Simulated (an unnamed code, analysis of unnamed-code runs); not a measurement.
# A hop of H in LaOF (R-3m), charge 0

Aim: the barrier of one jump in LaOF (R-3m) at charge 0: H_i hop between interstitial places. The model is a cell of 36 host atoms with 1 H put in; H is the atom that moves.

Program: the unnamed code. Level of theory: plane-wave PAW DFT, PBEsol; nudged elastic band between two relaxed defect structures. Results are calculated unless marked as measured.

Most raw output is cut from this account.

## 1. Starting point

The cell holds 37 atoms: 12 La, 12 O, 12 F and 1 H. Its edges and angles: a = 8.026 Å, b = 12.040 Å, c = 7.079 Å, α = 73.5°, β = 73.5°, γ = 60.0°. It derives from LaOF (space group R-3m). Nearest the centre at fractional (0.125, 0.750, 0.750): O15 at 1.41 Å, F17 at 1.48 Å, La8 at 2.01 Å, La32 at 2.01 Å, H37 at 2.03 Å, F12 at 3.15 Å, F36 at 3.15 Å, O9 at 3.17 Å.

The cell's shortest repeat is 7.1 Å.

## 2. Relaxation of the start point, charge 0

The ends come first: from an unrelaxed start the top is counted from too high an energy, and the barrier comes out too low. Small random displacements break the symmetry of the ideal sites, so that the defect can distort if it gains by it. The cell holds an odd number of electrons, so the run is spin-polarised with the moment held at 1 μB.

File q0_M1.start/input.yaml:

```yaml
crystal:
  lattice:
    - [-4.01323028, 6.95111875, 0.0]
    - [-12.03969085, 0.0, 0.0]
    - [-2.00661514, 1.15851979, 6.68937332]
  atoms:
    - { symbol: La, position: [0.12912111, 0.08608074, 0.22527337] }
    - { symbol: La, position: [0.37087889, 0.2472526, 0.77472663] }
    - { symbol: O, position: [0.1884472, 0.12563147, 0.86931681] }
    - { symbol: O, position: [0.3115528, 0.20770187, 0.13068319] }
    - { symbol: F, position: [0.06449263, 0.04299509, 0.6130442] }
    - { symbol: F, position: [0.43550737, 0.29033824, 0.3869558] }
    - { symbol: La, position: [0.12912111, 0.41941407, 0.22527337] }
    - { symbol: La, position: [0.37087889, 0.58058593, 0.77472663] }
[... 25 atom lines left out ...]
    - { symbol: O, position: [0.8115528, 0.87436853, 0.13068319] }
    - { symbol: F, position: [0.56449263, 0.70966176, 0.6130442] }
    - { symbol: F, position: [0.93550737, 0.95700491, 0.3869558] }
    - { symbol: H, position: [1.0, 0.666667, 0.0] }
basis:
  ecutwfc: 420
  xc_grid: 2
hamiltonian:
  xc: pbesol
kpoints:
  mp_grid: { grid: [1, 1, 1] }
magnetization:
  spin_polarized: true
  initial_magnetization: 1
  spin_locking: { lock_magnetization: hard }
scf:
  occupations: { method: fixed }
  max_iter: 120
output:
  forces: true
relax:
  f_tol: 0.015
  max_steps: 70
  random_displacement: { amplitude: 0.03, seed: 3764 }
```

Command:

```console
$ dft run input.yaml --threads 4 --pin off --max-ram 7536MiB --backend cpu --events-out ev --progress --plain --runs-dir out
```

It took 18 s on 4 threads of Intel Xeon 6975P-C (Granite Rapids), shared host; peak memory 1 GiB.

The steps of the relaxation:

```tsv
step	energy less that of the first step (eV)	largest force component (eV/Å)
1	0.0000	0.6766
2	0.6782	1.5922
3	-0.2199	0.1497
4	-0.1088	0.4696
5	-0.2383	0.0397
6	-0.2374	0.0777
7	-0.2395	0.0128
```

Relaxation steps 2, 4, 6 were tried and not accepted.

The atoms that moved most (Å, from the sites as typed, ahead of the random displacement, the mean shift of all atoms taken out):

```tsv
atom	dx	dy	dz	length
F17	-0.001	0.000	-0.036	0.036
F30	0.002	0.001	0.036	0.036
O9	0.025	0.024	-0.008	0.036
O34	-0.025	-0.023	0.009	0.035
La26	-0.028	0.003	0.005	0.029
La13	0.028	-0.004	-0.005	0.029
La14	-0.023	-0.012	-0.004	0.026
La25	0.022	0.011	0.004	0.025
```

Final coordinates:

```xyz
37
Lattice="-4.0132 6.9511 0.0000 -12.0397 0.0000 0.0000 -2.0066 1.1585 6.6894" Properties=species:S:1:pos:R:3 pbc="T T T"
La   -1.9850    1.1640    1.5080
La   -6.0252    3.4758    5.1831
O    -4.0031    2.3241    5.8180
O    -4.0226    2.3037    0.8727
F    -2.0017    1.1484    4.0972
F    -6.0200    3.4752    2.5933
La   -6.0128    1.1559    1.5045
La  -10.0487    3.4632    5.1833
O    -7.9995    2.3394    5.8069
O    -8.0317    2.3292    0.8809
F    -6.0148    1.1565    4.0963
F   -10.0335    3.4806    2.5922
La  -10.0030    1.1534    1.5021
La  -14.0673    3.4627    5.1783
O   -12.0465    2.3335    5.8055
O   -12.0414    2.3056    0.8747
F   -10.0321    1.1567    4.0648
F   -14.0470    3.4761    2.5919
La   -4.0049    4.6310    1.5072
La   -8.0448    6.9428    5.1823
O    -6.0069    5.8038    5.8172
O    -6.0266    5.7828    0.8718
F    -4.0095    4.6315    4.0963
F    -8.0287    6.9584    2.5926
La   -8.0023    4.6441    1.5112
La  -12.0662    6.9531    5.1873
O   -10.0277    5.8015    5.8139
O   -10.0229    5.7728    0.8834
F    -8.0219    4.6309    4.0975
F   -12.0360    6.9512    2.6243
La  -12.0201    4.6431    1.5069
La  -16.0565    6.9508    5.1856
O   -14.0375    5.7782    5.8074
O   -14.0689    5.7681    0.8832
F   -12.0353    4.6261    4.0963
F   -16.0541    6.9513    2.5934
H   -12.0328    6.9482    0.0003
```

Neighbours of H37 at the end:

```tsv
atom	distance (Å)
O33	2.490
O28	2.490
O10	2.493
O15	2.500
O9	2.508
O34	2.514
F30	2.624
F17	2.625
```

Numbers from this step:

| Property | Result |
| --- | --- |
| free energy | -90359.1479 eV |
| total moment | 1 μB |
| integral of the absolute spin density | 1.092 μB |
| spin contamination | 0.003488 |
| r.m.s. move of the farther half of the atoms | 0.01421 Å |
| largest move from the ideal geometry of this structure, a common shift of the far atoms taken out | 0.03626 Å |

The relaxation gained 0.239 eV and ended with a largest force component of 0.013 eV/Å.

## 3. Relaxation of the end point, charge 0

The end point is relaxed in the same cell and settings, so that the two energies compare. Atoms more than 3.2 Å from the middle of the hop start where the first relaxation left them, the nearer ones on or close to their ideal places, with small random displacements.

File q0_M1.end/input.yaml:

```yaml
crystal:
  lattice:
    - [-4.01323028, 6.95111875, 0.0]
    - [-12.03969085, 0.0, 0.0]
    - [-2.00661514, 1.15851979, 6.68937332]
  atoms:
    - { symbol: La, position: [0.13010861, 0.08433315, 0.225338] }
    - { symbol: La, position: [0.37111458, 0.24800479, 0.77473996] }
[... 2 atom lines left out ...]
    - { symbol: F, position: [0.06449263, 0.04299509, 0.6130442] }
[... 2 atom lines left out ...]
    - { symbol: La, position: [0.37087889, 0.58058593, 0.77472663] }
    - { symbol: O, position: [0.1884472, 0.4589648, 0.86931681] }
    - { symbol: O, position: [0.31335918, 0.54109708, 0.13159103] }
[... 1 atom line left out ...]
    - { symbol: F, position: [0.43550737, 0.62367158, 0.3869558] }
[... 2 atom lines left out ...]
    - { symbol: O, position: [0.1884472, 0.79229813, 0.86931681] }
[... 1 atom line left out ...]
    - { symbol: F, position: [0.06449263, 0.70966176, 0.6130442] }
[... 14 atom lines left out ...]
    - { symbol: La, position: [0.87087889, 0.91391926, 0.77472663] }
    - { symbol: O, position: [0.6884472, 0.79229813, 0.86931681] }
[... 1 atom line left out ...]
    - { symbol: F, position: [0.56449263, 0.70966176, 0.6130442] }
    - { symbol: F, position: [0.93550737, 0.95700491, 0.3869558] }
    - { symbol: H, position: [1.25, 0.8333, -0.5] }
basis:
  ecutwfc: 420
  xc_grid: 2
hamiltonian:
  xc: pbesol
kpoints:
  mp_grid: { grid: [1, 1, 1] }
magnetization:
  spin_polarized: true
  initial_magnetization: 1
  spin_locking: { lock_magnetization: hard }
scf:
  occupations: { method: fixed }
  max_iter: 120
output:
  forces: true
relax:
  f_tol: 0.015
  max_steps: 70
  random_displacement: { amplitude: 0.01, seed: 3764 }
```

The job ended after 12 s (4 threads; peak memory 1 GiB).

The steps of the relaxation:

```tsv
step	energy less that of the first step (eV)	largest force component (eV/Å)
1	0.0000	0.2999
2	0.1498	0.7823
3	-0.0428	0.0720
4	-0.0457	0.0446
5	-0.0478	0.0105
```

Relaxation step 2 was tried and not accepted.

The atoms that moved most (Å, from the sites as typed, ahead of the random displacement):

```tsv
atom	dx	dy	dz	length
F30	-0.002	0.008	-0.038	0.038
F5	-0.028	-0.025	0.006	0.038
F12	0.026	0.025	-0.003	0.036
F17	0.027	-0.022	0.000	0.035
F18	-0.029	0.019	-0.002	0.034
F36	-0.008	-0.031	-0.003	0.032
O34	0.021	0.019	-0.013	0.031
F35	0.001	0.029	0.005	0.030
```

Neighbours of H37 at the end:

```tsv
atom	distance (Å)
F35	2.467
F36	2.467
O16	2.471
F12	2.472
F17	2.472
F18	2.473
F5	2.474
O15	2.479
```

This step gave:

* free energy: -90358.8694 eV
* total moment: 1 μB
* integral of the absolute spin density: 1.052 μB
* spin contamination: 0.002465
* r.m.s. move of the farther half of the atoms: 0.01372 Å
* largest move from the ideal geometry of this structure, a common shift of the far atoms taken out: 0.03819 Å

The relaxation gained 0.048 eV and ended with a largest force component of 0.011 eV/Å. The end lies 0.278 eV above the start.

## 4. Nudged elastic band, charge 0

3 movable images are laid between the ends on a pair-potential path, which keeps atoms from colliding in the first guess. Each image feels the true force across the path and a spring force along it. The highest image is set to climb to the top of the path.

This step: plane-wave PAW DFT, PBEsol; nudged elastic band between two relaxed defect structures.

File q0_M1.neb/input.yaml:

```yaml
crystal:
  lattice:
    - [-4.01323028, 6.95111875, 0.0]
    - [-12.03969085, 0.0, 0.0]
    - [-2.00661514, 1.15851979, 6.68937332]
  atoms:
    - { symbol: La, position: [0.12988543, 0.08400785, 0.22543084] }
    - { symbol: La, position: [0.3708914, 0.24767948, 0.7748328] }
    - { symbol: O, position: [0.18939807, 0.12440382, 0.86974496] }
    - { symbol: O, position: [0.30967754, 0.2091459, 0.13046302] }
    - { symbol: F, position: [0.06313048, 0.04312868, 0.61249456] }
    - { symbol: F, position: [0.43534033, 0.29028799, 0.38767664] }
    - { symbol: La, position: [0.12880747, 0.41899648, 0.22491255] }
    - { symbol: La, position: [0.36907994, 0.58246239, 0.77485301] }
    - { symbol: O, position: [0.19187417, 0.45578603, 0.86808543] }
    - { symbol: O, position: [0.313136, 0.54077178, 0.13168387] }
    - { symbol: F, position: [0.06430951, 0.37608566, 0.61236272] }
    - { symbol: F, position: [0.4361424, 0.62340035, 0.38750787] }
    - { symbol: La, position: [0.12850829, 0.75057177, 0.22454424] }
    - { symbol: La, position: [0.36912608, 0.91635207, 0.77411174] }
    - { symbol: O, position: [0.19105954, 0.79223773, 0.86786989] }
    - { symbol: O, position: [0.30989596, 0.87505042, 0.13076142] }
    - { symbol: F, position: [0.0651342, 0.71026263, 0.60765158] }
    - { symbol: F, position: [0.43549695, 0.95697962, 0.3874606] }
    - { symbol: La, position: [0.62867063, 0.08552937, 0.22531876] }
    - { symbol: La, position: [0.86968483, 0.24917681, 0.77471281] }
    - { symbol: O, position: [0.69001527, 0.12398254, 0.86961809] }
    - { symbol: O, position: [0.81020819, 0.20876582, 0.13033146] }
    - { symbol: F, position: [0.5642307, 0.04288703, 0.61236629] }
    - { symbol: F, position: [0.93645863, 0.29010302, 0.38757536] }
    - { symbol: La, position: [0.63045917, 0.41685447, 0.22591638] }
    - { symbol: La, position: [0.87103978, 0.58261399, 0.77545812] }
    - { symbol: O, position: [0.68976597, 0.45810868, 0.86912668] }
    - { symbol: O, position: [0.80847702, 0.54098569, 0.1320614] }
    - { symbol: F, position: [0.56411255, 0.37616065, 0.61254192] }
    - { symbol: F, position: [0.93462426, 0.62276954, 0.39230551] }
    - { symbol: La, position: [0.63042158, 0.7506826, 0.22527449] }
    - { symbol: La, position: [0.87075484, 0.9141758, 0.77520657] }
    - { symbol: O, position: [0.68657183, 0.79238427, 0.86816051] }
    - { symbol: O, position: [0.80779812, 0.87727444, 0.13202802] }
    - { symbol: F, position: [0.56346654, 0.70975338, 0.61235545] }
    - { symbol: F, position: [0.93541023, 0.95701474, 0.38768304] }
    - { symbol: H, position: [0.99957809, 0.6662245, 4.634e-05] }
basis:
  ecutwfc: 420
  xc_grid: 2
hamiltonian:
  xc: pbesol
kpoints:
  mp_grid: { grid: [1, 1, 1] }
magnetization:
  spin_polarized: true
  initial_magnetization: 1
  spin_locking: { lock_magnetization: hard }
scf:
  occupations: { method: fixed }
  max_iter: 120
output:
  forces: true
neb:
  images: 3
  f_tol: 0.03
  climbing: true
  initial_path: idpp
  max_iterations: 45
  order_check: false
  final_atoms:
    - { symbol: La, position: [0.12927995, 0.08469148, 0.22583463] }
    - { symbol: La, position: [0.36990835, 0.24835258, 0.77512274] }
[... 2 atom lines left out ...]
    - { symbol: F, position: [0.0606873, 0.04609028, 0.61379654] }
[... 2 atom lines left out ...]
    - { symbol: La, position: [0.37022994, 0.58161322, 0.7743189] }
    - { symbol: O, position: [0.1901342, 0.45754193, 0.86982775] }
    - { symbol: O, position: [0.30986856, 0.54261214, 0.1295647] }
[... 1 atom line left out ...]
    - { symbol: F, position: [0.43904454, 0.62004714, 0.38633587] }
[... 2 atom lines left out ...]
    - { symbol: O, position: [0.18918053, 0.79081904, 0.87004543] }
[... 1 atom line left out ...]
    - { symbol: F, position: [0.06124337, 0.70810385, 0.61295903] }
[... 14 atom lines left out ...]
    - { symbol: La, position: [0.86945614, 0.91539414, 0.774483] }
    - { symbol: O, position: [0.68885398, 0.79121305, 0.87042348] }
[... 1 atom line left out ...]
    - { symbol: F, position: [0.56845035, 0.70771563, 0.61369833] }
    - { symbol: F, position: [0.93106454, 0.95884304, 0.38631398] }
    - { symbol: H, position: [1.25001919, 0.83311653, -0.50046459] }
```

Run time: 3.9 min. Hardware: 4 threads; peak memory 2.4 GiB.

Images along the path:

```tsv
image	path (Å)	energy (eV)	H37: x, y, z (Å)
0	0.000	0.0000	-12.033, 6.948, 0.000
1	0.910	0.1900	-12.732, 7.345, -0.424
2	1.820	0.6279	-13.196, 7.569, -1.024
3	3.218	0.4061	-13.966, 8.074, -1.972
4	4.616	0.2785	-14.043, 8.109, -3.348
```

This step gave:

```
free energy                           : -90358.5199 eV
total moment                          : 1 μB
integral of the absolute spin density : 1.028 μB
spin contamination                    : 0.001455
barrier forward                       : 0.6279 eV
barrier backward                      : 0.3495 eV
end less start                        : 0.2785 eV
hop length                            : 4.074 Å
```

Track of the atom that was set to move:

```tsv
image	x (Å)	y (Å)	z (Å)	nearest neighbour	distance (Å)
0	-12.03	6.948	0	O	2.49
1	-12.73	7.345	-0.424	O	1.623
2	-13.2	7.569	-1.024	O	0.976
3	-13.97	8.074	-1.972	O	1.092
4	-14.04	8.109	-3.348	F	2.467
```

The band met its tolerance of 0.03 eV/Å after 21 iterations, with image 2 on top (the start counts as 0). H37, which moves farthest between the ends, has 6 O at 2.49 to 2.51 Å, 2 F at 2.62 Å and 6 La at 2.74 to 2.77 Å nearest at the start and 1 O at 0.98 Å at the top. In at least one step between neighbouring images a covalent bond changes partner or an atom goes far. The images sample such a step coarsely, so the top may lie higher.

## 5. Single point at the start point, PBEsol, denser k-mesh

Three single points on a mesh of more k-points (start, top, end) test the sampling. The start is shown; top and end are run alike.

This step: plane-wave PAW DFT, PBEsol; single point of a defect supercell on a structure of the PBEsol path.

File q0_M1.start.mesh/input.yaml:

```yaml
crystal:
  lattice:
    - [-4.01323028, 6.95111875, 0.0]
    - [-12.03969085, 0.0, 0.0]
    - [-2.00661514, 1.15851979, 6.68937332]
  atoms:
    - { symbol: La, position: [0.12988543, 0.08400785, 0.22543084] }
    - { symbol: La, position: [0.3708914, 0.24767948, 0.7748328] }
[... 2 atom lines left out ...]
    - { symbol: F, position: [0.06313048, 0.04312868, 0.61249456] }
[... 2 atom lines left out ...]
    - { symbol: La, position: [0.36907994, 0.58246239, 0.77485301] }
    - { symbol: O, position: [0.19187417, 0.45578603, 0.86808543] }
    - { symbol: O, position: [0.313136, 0.54077178, 0.13168387] }
[... 1 atom line left out ...]
    - { symbol: F, position: [0.4361424, 0.62340035, 0.38750787] }
[... 2 atom lines left out ...]
    - { symbol: O, position: [0.19105954, 0.79223773, 0.86786989] }
[... 1 atom line left out ...]
    - { symbol: F, position: [0.0651342, 0.71026263, 0.60765158] }
[... 14 atom lines left out ...]
    - { symbol: La, position: [0.87075484, 0.9141758, 0.77520657] }
    - { symbol: O, position: [0.68657183, 0.79238427, 0.86816051] }
[... 1 atom line left out ...]
    - { symbol: F, position: [0.56346654, 0.70975338, 0.61235545] }
    - { symbol: F, position: [0.93541023, 0.95701474, 0.38768304] }
    - { symbol: H, position: [0.99957809, 0.6662245, 4.634e-05] }
basis:
  ecutwfc: 420
  xc_grid: 2
hamiltonian:
  xc: pbesol
kpoints:
  mp_grid: { grid: [2, 2, 2], shift: [0.5, 0.5, 0.5] }
magnetization:
  spin_polarized: true
  initial_magnetization: 1
  spin_locking: { lock_magnetization: hard }
scf:
  occupations: { method: fixed }
  max_iter: 120
output:
  forces: true
  eigenvalues: true
checkpoint:
  write: "../q0_M1.start.mesh.run"
  compress: false
  write_wavefunctions: false
  write_every: 100000
```

It took 29 s on 4 threads; peak memory 2.5 GiB; 1.8 min of CPU time.

Read from the output:

- free energy: -90359.8948 eV
- total moment: 1 μB
- integral of the absolute spin density: 1.087 μB
- spin contamination: 0.003513

## 6. Barrier from single points, PBEsol, denser k-mesh

Analysis of the runs above: barrier from PBEsol single points on the PBEsol path.

It gives:

| Property | Result |
| --- | --- |
| barrier forward | 0.6371 eV |
| barrier backward | 0.3489 eV |
| end less start | 0.2883 eV |

This gives 0.637 eV against the band's 0.628 eV (backward 0.349 against 0.349 eV), so the sampling was enough for this path.

## 7. Band with another choice: loose force tolerance

A loose tolerance shows how early the barrier settles.

This step: plane-wave PAW DFT, PBEsol; nudged elastic band between two relaxed defect structures.

q0_M1.try0/input.yaml, as its differences from q0_M1.neb/input.yaml of step 4:

```diff
@@ -61,6 +61,6 @@
   images: 3
-  f_tol: 0.03
+  f_tol: 0.15
   climbing: true
   initial_path: idpp
-  max_iterations: 45
+  max_iterations: 30
   order_check: false
```

Elapsed: 3.4 min, on 4 threads; peak memory 2.4 GiB; 9.9 min of CPU time.

The run converged with other settings, drawn as a test and not checked for convergence; the results below rest on the first set.

What was changed: loose force tolerance.

Its highest image lies 0.63 eV above the start; the sound band gave 0.63 eV.

Here the change did no harm: 0.631 eV against the band's 0.628 eV.

## 8. Outcome

```yaml
barrier_forward: 0.63 eV (in doubt, see below)
barrier_backward: 0.35 eV
end_less_start: 0.28 eV
hop_length: 4.07 Å
band_iterations_as_the_log_counts_them: 21
barrier_from_single_points_pbesol_denser_k_mesh: 0.64 eV (in doubt, see below)
```

What this shows: The top of the band lies 0.63 eV above the start and 0.35 eV above the end. In at least one step between neighbouring images a covalent bond changes partner or an atom goes far. The images sample such a step coarsely, so the top may lie higher. For hydrogen, zero-point energy and tunnelling change the rate much, so no rate follows from this barrier alone. At the top H37 stands 0.98 Å from its nearest O, 1.51 Å closer than at the start. The order of the top as a saddle was not checked for all atoms, so a bent path could be lower. Limits: periodic copies of the defect are only 7.1 Å apart; PBEsol makes the gap too small and tends to spread out bound carriers; spin–orbit coupling, which can matter with heavy atoms, is left out.

[Logs are printed without paths, hosts, clocks, repeated set-up lines and the standing remarks that a program may print on its own settings, such as how far it seeks lower states.]

[Hosts, paths, dates, database ids (printed as entryN), source tags and the programs' standing remarks are cut or masked in the printed files.]
